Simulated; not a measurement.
**Ru_Si in SiO2 (P3_121), charge −1**

Wanted: the geometry of Ru_Si at charge −1 in SiO2 (P3_121), and the states that it brings. We take a cell of 72 host atoms with 1 Si taken out and 1 Ru put in.

Method: plane-wave PAW DFT, r2SCAN; relaxation and single points of a defect supercell at fixed charge in a uniform background.

## (1) Set-up

The cell holds 72 atoms: 23 Si, 48 O and 1 Ru. Its edges and angles: a = 9.842 Å, b = 9.842 Å, c = 10.833 Å, α = 90.0°, β = 90.0°, γ = 120.0°. It derives from SiO2 (space group P3_121). Nearest the centre at fractional (0.266, 0.266, 0.500): Ru10 at 0.00 Å, O9 at 1.61 Å, O14 at 1.61 Å, O16 at 1.62 Å, O4 at 1.62 Å, Si30 at 3.06 Å, Si38 at 3.06 Å, Si12 at 3.06 Å. The cell carries charge −1.

Known beforehand: the electronic dielectric constant, (2.49, 2.49, 2.52), and the static one, (4.64, 4.64, 4.86), computed on the host (DFPT, PBEsol, on the r2SCAN cell), and a cell off the functional's own equilibrium shifts the ionic part.

The cell's shortest repeat is 9.8 Å.

Spin is on, and the cell's moment is fixed at 5 μB.

## (2) Relaxing the atoms, r2SCAN

Random displacements of about 0.05 Å break the site symmetry at the start, so that the relaxation can reach a distorted minimum if there is one. Forces are taken at one point at (¼, ¼, ¼). The cell holds 1 electron more than the neutral one, with a uniform background that keeps it neutral on the whole. The moment is locked at 5 μB to get this spin state; other moments, where tried, are runs of their own.

Contents of qm1_M5.relax/input.yaml:

```yaml
crystal:
  lattice:
    - [9.84220413, 0.0, 0.0]
    - [-4.92110207, 8.52359881, 0.0]
    - [0.0, 0.0, 10.83306953]
  atoms:
    - { symbol: Si, position: [0.26551436, 0.26551436, 0.0] }
    - { symbol: Si, position: [0.0, 0.23448564, 0.33333333] }
    - { symbol: Si, position: [0.23448564, 0.0, 0.16666667] }
    - { symbol: O, position: [0.13451903, 0.2066065, 0.39229212] }
    - { symbol: O, position: [0.2933935, 0.42791253, 0.05895878] }
    - { symbol: O, position: [0.07208747, 0.36548097, 0.22562545] }
    - { symbol: O, position: [0.2066065, 0.13451903, 0.10770788] }
    - { symbol: O, position: [0.36548097, 0.07208747, 0.27437455] }
    - { symbol: O, position: [0.42791253, 0.2933935, 0.44104122] }
    - { symbol: Ru, position: [0.26551436, 0.26551436, 0.5], spin: 5.0 }
    - { symbol: Si, position: [0.0, 0.23448564, 0.83333333] }
    - { symbol: Si, position: [0.23448564, 0.0, 0.66666667] }
    - { symbol: O, position: [0.13451903, 0.2066065, 0.89229212] }
    - { symbol: O, position: [0.2933935, 0.42791253, 0.55895878] }
    - { symbol: O, position: [0.07208747, 0.36548097, 0.72562545] }
    - { symbol: O, position: [0.2066065, 0.13451903, 0.60770788] }
    - { symbol: O, position: [0.36548097, 0.07208747, 0.77437455] }
    - { symbol: O, position: [0.42791253, 0.2933935, 0.94104122] }
    - { symbol: Si, position: [0.26551436, 0.76551436, 0.0] }
    - { symbol: Si, position: [0.0, 0.73448564, 0.33333333] }
    - { symbol: Si, position: [0.23448564, 0.5, 0.16666667] }
    - { symbol: O, position: [0.13451903, 0.7066065, 0.39229212] }
    - { symbol: O, position: [0.2933935, 0.92791253, 0.05895878] }
    - { symbol: O, position: [0.07208747, 0.86548097, 0.22562545] }
    - { symbol: O, position: [0.2066065, 0.63451903, 0.10770788] }
    - { symbol: O, position: [0.36548097, 0.57208747, 0.27437455] }
    - { symbol: O, position: [0.42791253, 0.7933935, 0.44104122] }
    - { symbol: Si, position: [0.26551436, 0.76551436, 0.5] }
    - { symbol: Si, position: [0.0, 0.73448564, 0.83333333] }
    - { symbol: Si, position: [0.23448564, 0.5, 0.66666667] }
    - { symbol: O, position: [0.13451903, 0.7066065, 0.89229212] }
    - { symbol: O, position: [0.2933935, 0.92791253, 0.55895878] }
    - { symbol: O, position: [0.07208747, 0.86548097, 0.72562545] }
    - { symbol: O, position: [0.2066065, 0.63451903, 0.60770788] }
    - { symbol: O, position: [0.36548097, 0.57208747, 0.77437455] }
    - { symbol: O, position: [0.42791253, 0.7933935, 0.94104122] }
    - { symbol: Si, position: [0.76551436, 0.26551436, 0.0] }
    - { symbol: Si, position: [0.5, 0.23448564, 0.33333333] }
    - { symbol: Si, position: [0.73448564, 0.0, 0.16666667] }
    - { symbol: O, position: [0.63451903, 0.2066065, 0.39229212] }
    - { symbol: O, position: [0.7933935, 0.42791253, 0.05895878] }
    - { symbol: O, position: [0.57208747, 0.36548097, 0.22562545] }
    - { symbol: O, position: [0.7066065, 0.13451903, 0.10770788] }
    - { symbol: O, position: [0.86548097, 0.07208747, 0.27437455] }
    - { symbol: O, position: [0.92791253, 0.2933935, 0.44104122] }
    - { symbol: Si, position: [0.76551436, 0.26551436, 0.5] }
    - { symbol: Si, position: [0.5, 0.23448564, 0.83333333] }
    - { symbol: Si, position: [0.73448564, 0.0, 0.66666667] }
    - { symbol: O, position: [0.63451903, 0.2066065, 0.89229212] }
    - { symbol: O, position: [0.7933935, 0.42791253, 0.55895878] }
    - { symbol: O, position: [0.57208747, 0.36548097, 0.72562545] }
    - { symbol: O, position: [0.7066065, 0.13451903, 0.60770788] }
    - { symbol: O, position: [0.86548097, 0.07208747, 0.77437455] }
    - { symbol: O, position: [0.92791253, 0.2933935, 0.94104122] }
    - { symbol: Si, position: [0.76551436, 0.76551436, 0.0] }
    - { symbol: Si, position: [0.5, 0.73448564, 0.33333333] }
    - { symbol: Si, position: [0.73448564, 0.5, 0.16666667] }
    - { symbol: O, position: [0.63451903, 0.7066065, 0.39229212] }
    - { symbol: O, position: [0.7933935, 0.92791253, 0.05895878] }
    - { symbol: O, position: [0.57208747, 0.86548097, 0.22562545] }
    - { symbol: O, position: [0.7066065, 0.63451903, 0.10770788] }
    - { symbol: O, position: [0.86548097, 0.57208747, 0.27437455] }
    - { symbol: O, position: [0.92791253, 0.7933935, 0.44104122] }
    - { symbol: Si, position: [0.76551436, 0.76551436, 0.5] }
    - { symbol: Si, position: [0.5, 0.73448564, 0.83333333] }
    - { symbol: Si, position: [0.73448564, 0.5, 0.66666667] }
    - { symbol: O, position: [0.63451903, 0.7066065, 0.89229212] }
    - { symbol: O, position: [0.7933935, 0.92791253, 0.55895878] }
    - { symbol: O, position: [0.57208747, 0.86548097, 0.72562545] }
    - { symbol: O, position: [0.7066065, 0.63451903, 0.60770788] }
    - { symbol: O, position: [0.86548097, 0.57208747, 0.77437455] }
    - { symbol: O, position: [0.92791253, 0.7933935, 0.94104122] }
  host:
    repeats: [2, 2, 2]
    atoms:
      - { symbol: Si, position: [0.53102872, 0.53102872, 0.0] }
      - { symbol: Si, position: [0.0, 0.46897128, 0.66666667] }
      # ... 7 more atoms of the perfect host
total_charge: -1
basis:
  ecutwfc: 500
  xc_grid: 2
hamiltonian:
  xc: r2scan
  pseudopotentials: { kind: paw, paw: { folder: soft_1 } }
kpoints:
  mp_grid: { grid: [1, 1, 1], shift: [0.25, 0.25, 0.25] }
magnetization:
  spin_polarized: true
  initial_magnetization: 5
  spin_locking: { lock_magnetization: hard }
scf:
  occupations: { method: fixed }
  max_iter: 80
output:
  forces: true
  charged_corrections:
    epsilon: [2.49, 2.49, 2.52]
    static_epsilon: [4.64, 4.64, 4.86]
    defect_position: [0.265514, 0.265514, 0.5]
relax:
  f_tol: 0.02
  max_steps: 80
  random_displacement: { amplitude: 0.05, seed: 6154 }
checkpoint:
  write: "../qm1_M5.relax.run"
  compress: false
  write_wavefunctions: true
  write_every: 100000
```

Command:

```console
$ dft run input.yaml --threads 4 --pin off --max-ram 15073MiB --backend cpu --events-out ev --progress --plain --runs-dir out
```

Numbers of over 12 decimals in the logs are rounded to 6 here.

Output:

```text
[... repeated set-up lines and file paths are left out, and long positions are rounded to six places ...]
Warning: This run holds its total moment fixed (magnetization.spin_locking.lock_magnetization: hard) and mixes its density by anderson or broyden (scf.mixing.algorithm, typed or taken by auto). [...]
Engine: dft, aarch64-unknown-linux-gnu
Pseudopotentials: kind: paw
Pseudopotential: Si, paw, valence charge 4, recommended cutoff 500 eV (meta_gga), soft_1/Si.paw
Pseudopotential: O, paw, valence charge 6, recommended cutoff 500 eV (meta_gga), soft_1/O.paw
Pseudopotential: Ru, paw, valence charge 16, recommended cutoff 500 eV (meta_gga), soft_1/Ru.paw
Functional definition: r2SCAN
  parameter k0 = 0.174
  parameter k1 = 0.065
  parameter a1 = 4.9479
  exchange = r2scan_x(k0 = k0, k1 = k1, a1 = a1)
  correlation = r2scan_c
Crystal: 72 atoms, lattice volume = 908.797 Å³
Basis set: ecut = 500 eV, 23025 PW (Γ), exchange–correlation on 144×144×160 points (8 copies of the dense FFT grid, shifted against one another)
Bands: 273, of which v1, the nominal top of the filled ones, is band 199 counted from 1 (198 counted from 0)
Symmetry: 1 space group operations
k-points: 1
Non-local potential: Si, projectors of the file, l = 0: 2, l = 1: 2, l = 2: 1
Non-local potential: O, projectors of the file, l = 0: 2, l = 1: 2, l = 2: 1
Non-local potential: Ru, projectors of the file, l = 0: 3, l = 1: 2, l = 2: 2, l = 3: 1
PAW form: soft (Blöchl's): semilocal exchange-correlation on the pseudo side does not see the compensation charge
PAW frozen core: Si, regenerated for the run's functional (the file was generated under x = pbe(κ = 0.804, μ = 0.219515), c = pbe(β = 0.066725))
PAW frozen core: O, regenerated for the run's functional (the file was generated under x = pbe(κ = 0.804, μ = 0.219515), c = pbe(β = 0.066725))
PAW frozen core: Ru, regenerated for the run's functional (the file was generated under x = pbe(κ = 0.804, μ = 0.219515), c = pbe(β = 0.066725))
PAW one-centre angular grid: Si, 302 points (default); XC on 160 Gauss nodes
PAW one-centre angular grid: O, 302 points (default); XC on 160 Gauss nodes
PAW one-centre angular grid: Ru, 590 points (default); XC on 160 Gauss nodes
Initial density: superposition of atomic densities (chi_scale 0.1, normalization cell, long waves kept (reshape's long-wave potential 0.28 eV rms))
Starting moments: Σ|m| = 5 μB on 1 of 72 sites
Initial wavefunctions: pseudopotential atomic-orbital guess
Functional: x = r2scan, c = r2scan; τ floored in thin density (d = 2e-4 eV/Å³)
SCF iter   1: F=—  HF=-47971.548928 eV  |F-HF|=—  |Δ(HF+E_count)|=         —  Δρ=6.52e-2 (↑6.52e-2 ↓6.48e-2)  dr2=1.37e2  dr2_τ=4.27e0  dr2_m=2.05e0  M=5.000 μB ∫|m|=5.007 μB  β_m=1.20  ethr=3.10e-3  ⟨swp⟩=5.0  Hψ=1785  notcnv=0  defer=138
preconditioner: auto → Resta (q_TF=auto, 2.377 Å⁻¹)  ε∞=3.0  [insulator: Δε(μ)=2.823 eV  Ē_g=15.097 eV  n_scr=212 (ndim 8)  ℏωp=21.1 eV  f_vac=0.005  ε∞_Penn≈3.0]
spin=Collinear: Resta preconditioning applied to the charge; magnetization (m = ρ↑ − ρ↓) channel mixes plain (no charge-response kernel on spin).
SCF iter   2: F=—  HF=-47947.491250 eV  |F-HF|=—  |Δ(HF+E_count)|=    2.41e1  Δρ=3.18e-2 (↑3.16e-2 ↓3.18e-2)  dr2=3.66e1  dr2_τ=4.13e-1  dr2_m=6.44e-3  M=5.000 μB ∫|m|=5.026 μB  β_m=1.20  ethr=3.10e-3  ⟨swp⟩=3.0  Hψ=979  notcnv=0  defer=144  κ⁻¹=1.0e0(r=1)
SCF iter   3: F=—  HF=-47944.736172 eV  |F-HF|=—  |Δ(HF+E_count)|=    2.76e0  Δρ=1.62e-2 (↑1.62e-2 ↓1.60e-2)  dr2=5.03e0  dr2_τ=8.99e-2  dr2_m=2.64e-2  M=5.000 μB ∫|m|=5.034 μB  β_m=1.20  ethr=3.10e-3  ⟨swp⟩=3.0  Hψ=935  notcnv=0  defer=143  κ⁻¹=6.6e-2(r=2)
SCF iter   4: F=—  HF=-47945.312381 eV  |F-HF|=—  |Δ(HF+E_count)|=   5.76e-1  Δρ=1.04e-2 (↑1.04e-2 ↓1.04e-2)  dr2=1.74e0  dr2_τ=3.99e-2  dr2_m=1.11e-3  M=5.000 μB ∫|m|=5.033 μB  β_m=1.20  ethr=1.27e-3  ⟨swp⟩=2.0  Hψ=492  notcnv=0  defer=143  κ⁻¹=7.9e-3(r=3)
SCF iter   5: F=—  HF=-47945.637709 eV  |F-HF|=—  |Δ(HF+E_count)|=   3.25e-1  Δρ=2.06e-3 (↑2.06e-3 ↓1.72e-3)  dr2=9.04e-2  dr2_τ=4.39e-3  dr2_m=6.92e-3  M=5.000 μB ∫|m|=5.037 μB  β_m=1.20  ethr=4.39e-4  ⟨swp⟩=3.0  Hψ=792  notcnv=0  defer=145  κ⁻¹=1.5e-3(r=4)
SCF iter   6: F=—  HF=-47945.672752 eV  |F-HF|=—  |Δ(HF+E_count)|=   3.50e-2  Δρ=1.01e-3 (↑9.71e-4 ↓1.01e-3)  dr2=2.73e-2  dr2_τ=6.39e-4  dr2_m=8.97e-5  M=5.000 μB ∫|m|=5.032 μB  β_m=1.20  ethr=2.28e-5  ⟨swp⟩=2.5  Hψ=810  notcnv=0  defer=145  κ⁻¹=3.0e-4(r=5)
SCF iter   7: F=—  HF=-47945.682171 eV  |F-HF|=—  |Δ(HF+E_count)|=   9.42e-3  Δρ=6.34e-4 (↑6.34e-4 ↓6.11e-4)  dr2=9.57e-3  dr2_τ=2.40e-4  dr2_m=2.97e-5  M=5.000 μB ∫|m|=5.032 μB  β_m=1.20  ethr=6.88e-6  ⟨swp⟩=2.5  Hψ=711  notcnv=0  defer=145  κ⁻¹=5.5e-5(r=6)
SCF iter   8: F=—  HF=-47945.688416 eV  |F-HF|=—  |Δ(HF+E_count)|=   6.25e-3  Δρ=2.70e-4 (↑2.70e-4 ↓2.65e-4)  dr2=1.54e-3  dr2_τ=4.56e-5  dr2_m=5.85e-5  M=5.000 μB ∫|m|=5.032 μB  β_m=1.20  ethr=2.41e-6  ⟨swp⟩=3.0  Hψ=946  notcnv=0  defer=145  κ⁻¹=2.3e-5(r=7)
SCF iter   9: F=—  HF=-47945.689720 eV  |F-HF|=—  |Δ(HF+E_count)|=   1.30e-3  Δρ=1.40e-4 (↑1.40e-4 ↓1.25e-4)  dr2=5.30e-4  dr2_τ=8.03e-6  dr2_m=3.93e-6  M=5.000 μB ∫|m|=5.032 μB  β_m=1.20  ethr=3.88e-7  ⟨swp⟩=2.0  Hψ=806  notcnv=0  defer=145  κ⁻¹=2.7e-6(r=8)
SCF iter  10: F=—  HF=-47945.689956 eV  |F-HF|=—  |Δ(HF+E_count)|=   2.36e-4  Δρ=6.70e-5 (↑6.22e-5 ↓6.70e-5)  dr2=1.16e-4  dr2_τ=2.14e-6  dr2_m=2.46e-6  M=5.000 μB ∫|m|=5.032 μB  β_m=1.20  ethr=1.33e-7  ⟨swp⟩=2.5  Hψ=717  notcnv=0  defer=145  κ⁻¹=2.3e-6(r=8)
SCF iter  11: F=—  HF=-47945.690046 eV  |F-HF|=—  |Δ(HF+E_count)|=   8.95e-5  Δρ=2.44e-5 (↑2.44e-5 ↓2.39e-5)  dr2=1.35e-5  dr2_τ=4.02e-7  dr2_m=4.41e-7  M=5.000 μB ∫|m|=5.032 μB  β_m=1.20  ethr=2.91e-8  ⟨swp⟩=2.0  Hψ=880  notcnv=0  defer=145  κ⁻¹=7.2e-6(r=8)
SCF iter  12: F=-47945.690059 eV  HF=-47945.690056 eV  |F-HF|=3.78e-6  |Δ(HF+E_count)|=   9.76e-6  Δρ=1.44e-5 (↑1.40e-5 ↓1.44e-5)  dr2=4.12e-6  dr2_τ=1.32e-7  dr2_m=2.69e-8  M=5.000 μB ∫|m|=5.032 μB  ethr=2.52e-9  ⟨swp⟩=4.0  Hψ=1354  notcnv=0
SCF 1 converged in 12 iterations: F = -47945.690059 eV  dr2 = 4.12e-6
  greatest PAW one-centre occupation: 1.003 electrons in one spin orbital (limit 2), on the Ru atom at site 9 (counted from 0), in its partial waves of l = 1
relax step   1: F+E_penalty+E_count = -47945.69005940 eV  Δ(F+E_penalty+E_count) = +0.000e0 eV  max|allowed force component| = 1.624e1 eV/Å  Δτ_max = 0.0000 Å  (12 SCF iters, dr2 threshold 1.00e-5 eV, accepted)
[... the SCF cycles and remarks between the steps are left out from here to the last step ...]
[...]
SCF iter   1: F=—  HF=-47959.447162 eV  |F-HF|=—  |Δ(HF+E_count)|=         —  Δρ=2.73e-4 (↑2.43e-4 ↓2.73e-4)  dr2=6.59e-4  dr2_τ=3.07e-3  dr2_m=3.23e-4  M=5.000 μB ∫|m|=5.069 μB  β_m=1.20  ethr=1.79e-6  ⟨swp⟩=5.0  Hψ=1084  notcnv=0  defer=145
SCF iter   2: F=—  HF=-47959.448942 eV  |F-HF|=—  |Δ(HF+E_count)|=   1.78e-3  Δρ=1.38e-4 (↑1.38e-4 ↓1.32e-4)  dr2=4.49e-4  dr2_τ=5.48e-6  dr2_m=3.83e-6  M=5.000 μB ∫|m|=5.069 μB  β_m=1.20  ethr=1.66e-7  ⟨swp⟩=2.0  Hψ=963  notcnv=0  defer=145  κ⁻¹=1.0e0(r=1)
SCF iter   3: F=—  HF=-47959.448893 eV  |F-HF|=—  |Δ(HF+E_count)|=   4.88e-5  Δρ=9.51e-5 (↑9.39e-5 ↓9.51e-5)  dr2=2.25e-4  dr2_τ=2.95e-6  dr2_m=8.59e-8  M=5.000 μB ∫|m|=5.069 μB  β_m=1.20  ethr=1.13e-7  ⟨swp⟩=2.0  Hψ=412  notcnv=0  defer=138  κ⁻¹=1.3e-2(r=2)
SCF iter   4: F=—  HF=-47959.448874 eV  |F-HF|=—  |Δ(HF+E_count)|=   1.89e-5  Δρ=2.60e-5 (↑2.60e-5 ↓2.51e-5)  dr2=1.10e-5  dr2_τ=3.12e-7  dr2_m=1.20e-7  M=5.000 μB ∫|m|=5.069 μB  β_m=1.20  ethr=5.66e-8  ⟨swp⟩=2.0  Hψ=802  notcnv=0  defer=138  κ⁻¹=1.9e-3(r=3)
SCF iter   5: F=—  HF=-47959.449645 eV  |F-HF|=—  |Δ(HF+E_count)|=   7.71e-4  Δρ=1.65e-5 (↑1.65e-5 ↓1.65e-5)  dr2=4.48e-6  dr2_τ=9.61e-8  dr2_m=2.91e-9  M=5.000 μB ∫|m|=5.069 μB  β_m=1.20  ethr=2.78e-9  ⟨swp⟩=1.5  Hψ=413  notcnv=0  defer=138  κ⁻¹=4.1e-4(r=4)
SCF iter   6: F=—  HF=-47959.449646 eV  |F-HF|=—  |Δ(HF+E_count)|=   1.45e-6  Δρ=5.59e-6 (↑5.37e-6 ↓5.59e-6)  dr2=6.05e-7  dr2_τ=1.27e-8  dr2_m=2.99e-9  M=5.000 μB ∫|m|=5.069 μB  β_m=1.20  ethr=1.13e-9  ⟨swp⟩=2.0  Hψ=801  notcnv=0  defer=138  κ⁻¹=7.0e-5(r=5)
SCF iter   7: F=-47959.449647 eV  HF=-47959.449647 eV  |F-HF|=8.32e-8  |Δ(HF+E_count)|=   2.68e-7  Δρ=1.94e-6 (↑1.94e-6 ↓1.93e-6)  dr2=8.89e-8  dr2_τ=2.20e-9  dr2_m=7.96e-10  M=5.000 μB ∫|m|=5.069 μB  ethr=2.52e-11  ⟨swp⟩=3.0  Hψ=1708  notcnv=0
SCF 7 converged in 7 iterations: F = -47959.449647 eV  dr2 = 8.89e-8
relax step   7: F+E_penalty+E_count = -47959.44964669 eV  Δ(F+E_penalty+E_count) = -2.380e-4 eV  max|allowed force component| = 5.058e-3 eV/Å  Δτ_max = 0.0057 Å  (7 SCF iters, accepted)
NSCF: frozen V_eff on 1 k-points
the band table was solved once a step of the walk had ended and its energy, with any forces and stress, was formed, with the checks that follow a solve (2930 applications of the Hamiltonian). They found nothing against the state; [...]
iter 1 solved again at ethr=2.24e-11 eV; its pass at ethr=3.10e-3 eV (dr2=8.90e-8 eV) is discarded
SCF iter   1: F=—  HF=-47959.449647 eV  |F-HF|=—  |Δ(HF+E_count)|=         —  Δρ=1.94e-6 (↑1.94e-6 ↓1.93e-6)  dr2=8.90e-8  dr2_τ=2.20e-9  dr2_m=8.00e-10  M=5.000 μB ∫|m|=5.069 μB  β_m=1.20  ethr=2.24e-11  ⟨swp⟩=1.0  Hψ=1516  notcnv=0
SCF iter   2: F=-47959.449647 eV  HF=-47959.449647 eV  |F-HF|=5.38e-8  |Δ(HF+E_count)|=   3.77e-8  Δρ=1.41e-6 (↑1.41e-6 ↓1.41e-6)  dr2=5.13e-8  dr2_τ=9.39e-10  dr2_m=1.55e-11  M=5.000 μB ∫|m|=5.069 μB  ethr=2.24e-11  ⟨swp⟩=3.0  Hψ=1180  notcnv=0
SCF 8 converged in 2 iterations: F = -47959.449647 eV  dr2 = 5.13e-8
NSCF: frozen V_eff on 1 k-points
the band table was solved once a step of the walk had ended and its energy, with any forces and stress, was formed, with the checks that follow a solve (1889 applications of the Hamiltonian). They found nothing against the state; [...]
SCF converged after 2 iterations
Stability not checked: this state was not tested for a lower state beside it, because the mixer in use, unlike msr1, does not test its closes by its own steps (another_mixer; see scf.mixing.algorithm and scf.lower_state_search)
Magnetization: 5.0000 μB (201.0000 up, 196.0000 down)
Absolute magnetization: 5.0690 μB (∫|ρ↑−ρ↓|, with the PAW one-centre terms)
Spin contamination: 0.0070 ħ² per cell (⟨S²⟩ above its minimum at these occupations)
Per-site moments (μB) at R_I (Å): [(2.0239077219910293e-5, 0.665158), (0.00473087, 0.652710), (1.858463294425793e-5, 0.663976), [... 69 left out ...]
Free energy (F): -47959.449647 eV
Harris-Foulkes:  -47959.449647 eV  (|F-HF|=5.38e-8)
Internal energy: -47959.449647 eV  (E = F + TS)
E sigma→0 (E₀):  -47959.449647 eV
Fermi energy:    5.005047 (↑ 5.005047, ↓ 2.875047) eV
--- Per-component energies (eV) ---
  E_band       = -2186.105943
  E_kinetic    = 9820.071193
  E_local      = -25834.456063  (includes V_loc(G=0)·N_el)
  E_nonlocal   = 3392.165025
  E_hartree    = 9507.313968
  E_xc         = -4838.087717
  E_vxc        = -6418.680721  (∫ρ·V_xc dr)
  E_paw        = -23407.018503  (= ΣΔE_a)
  E_vpaw       = -2564.064683  (= ΣTr[D̂ρ^β])
  E_aug_tail   = 0.014350  (compensation charges beyond the density's cutoff)
  E_vtau       = 404.217756  (kinetic-family band-sum trace: ∫τ·v_τ [+ j·A + Jᵃ·Aᵃ] dr)
  E_ewald      = -16595.849812
  E_core_change = -3.602088  (= ΣΔE_core)
  E_smearing   = -0.000000  (= −TS)
  E_closure    = 0.000000  (closes the sum)
  E_deformation_potential = -12.033371  (in the stress; not in F)
  Σ components = -47959.449647   (vs F -47959.449647, Δ=0.00e0)
--- Forces (eV/Å), atoms counted from 1 ---
  atom   1  Si     0.00213997     0.00098123     0.00068365
  atom   2  Si    -0.00025600     0.00212971     0.00072550
  [... 1 atom left out ...]
  atom   4  O     -0.00211431     0.00200958    -0.00040551
  [... 4 atoms left out ...]
  atom   9  O     -0.00103791    -0.00150850     0.00298969
  atom  10  Ru     0.00162249     0.00503581    -0.00175441
  [... 1 atom left out ...]
  atom  12  Si     0.00239658    -0.00105503    -0.00133672
  [... 1 atom left out ...]
  atom  14  O     -0.00135906    -0.00256666    -0.00292654
  [... 1 atom left out ...]
  atom  16  O      0.00226417     0.00023176     0.00103870
  [... 13 atoms left out ...]
  atom  30  Si    -0.00325602     0.00269424     0.00503297
  [... 1 atom left out ...]
  atom  32  O     -0.00008074    -0.00183569     0.00021055
  [... 5 atoms left out ...]
  atom  38  Si     0.00499300    -0.00128744    -0.00409671
  [... 34 atoms left out ...]
  max |Σ_I F_I| component: 1.43e-3 eV/Å
--- Charged-cell corrections in eV (Makov–Payne, q = -1.000 e, ε = [4.640, 4.640, 4.860]) ---
  F (periodic)     = -47959.449647  (uncorrected; the corrections below are reported, never added to it)
  E_corr1          = +0.447975  (monopole, q²α_M/2ε̄L, of the cell on which ε is isotropic)
  F Makov-Payne    = -47959.001672  (F + E_corr1; no measured alignment; for a localised charge, not one spread in a band: unchecked)
  no potential alignment in this run, which stands beside a crystal: run the host's input off dft write-host-input, and read the two finished runs by dft place-levels (neither reads a slab, a wire or a sheet, whose cell leaves a vacuum)
--- Band table (eV) ---
  k-point 0 ↑: bands = ["-72.1716", "-41.4890", "-41.4651", "-41.4577", [... 265 left out ...] "15.1174", "15.1770", "15.2073", "15.2571"]
  k-point 0 ↓: bands = ["-68.4193", "-37.5004", "-37.4625", "-37.4530", [... 265 left out ...] "15.1554", "15.2422", "15.2471", "15.2934"]
--- Relaxed structure (7 steps of the walk, 7 accepted, 0 SCFs on fresh bases) ---
  F+E_penalty+E_count = -47959.44964669 eV   max|allowed force component| = 5.058e-3 eV/Å
  atoms:
    - { symbol: Si, position: [0.273217, 0.273583, -2.9435183874335956e-5] }
    - { symbol: Si, position: [0.001766, 0.224409, 0.323167] }
    [... 1 atom left out ...]
    - { symbol: O, position: [0.137250, 0.188777, 0.357083] }
    [... 4 atoms left out ...]
    - { symbol: O, position: [0.491053, 0.313685, 0.444923] }
    - { symbol: Ru, position: [0.285618, 0.285921, 0.500069] }
    [... 1 atom left out ...]
    - { symbol: Si, position: [0.224041, 0.002034, 0.676822] }
    [... 1 atom left out ...]
    - { symbol: O, position: [0.313522, 0.491493, 0.555025] }
    [... 1 atom left out ...]
    - { symbol: O, position: [0.188339, 0.137490, 0.642981] }
    [... 13 atoms left out ...]
    - { symbol: Si, position: [0.233175, 0.523727, 0.669250] }
    [... 1 atom left out ...]
    - { symbol: O, position: [0.285254, 0.945530, 0.557473] }
    [... 5 atoms left out ...]
    - { symbol: Si, position: [0.523306, 0.233435, 0.330643] }
    [... 34 atoms left out ...]
```

Wall time 5.3 min (4 threads of Arm Neoverse V1, shared host); peak memory 3.7 GiB.

(Continued in part 2 of 2.)

[Logs are printed without paths, hosts, clocks, repeated set-up lines and the standing remarks that a program may print on its own settings, such as how far it seeks lower states.]

[Hosts, paths, dates, database ids (printed as entryN), source tags and the programs' standing remarks are cut or masked in the printed files.]

[A defect's name tells the site on which it was built; relaxed atoms can leave that site.]

[For some hosts the program warned that the k-mesh of the response run may be too coarse for force constants and the static dielectric constant; such warnings are not shown here.]
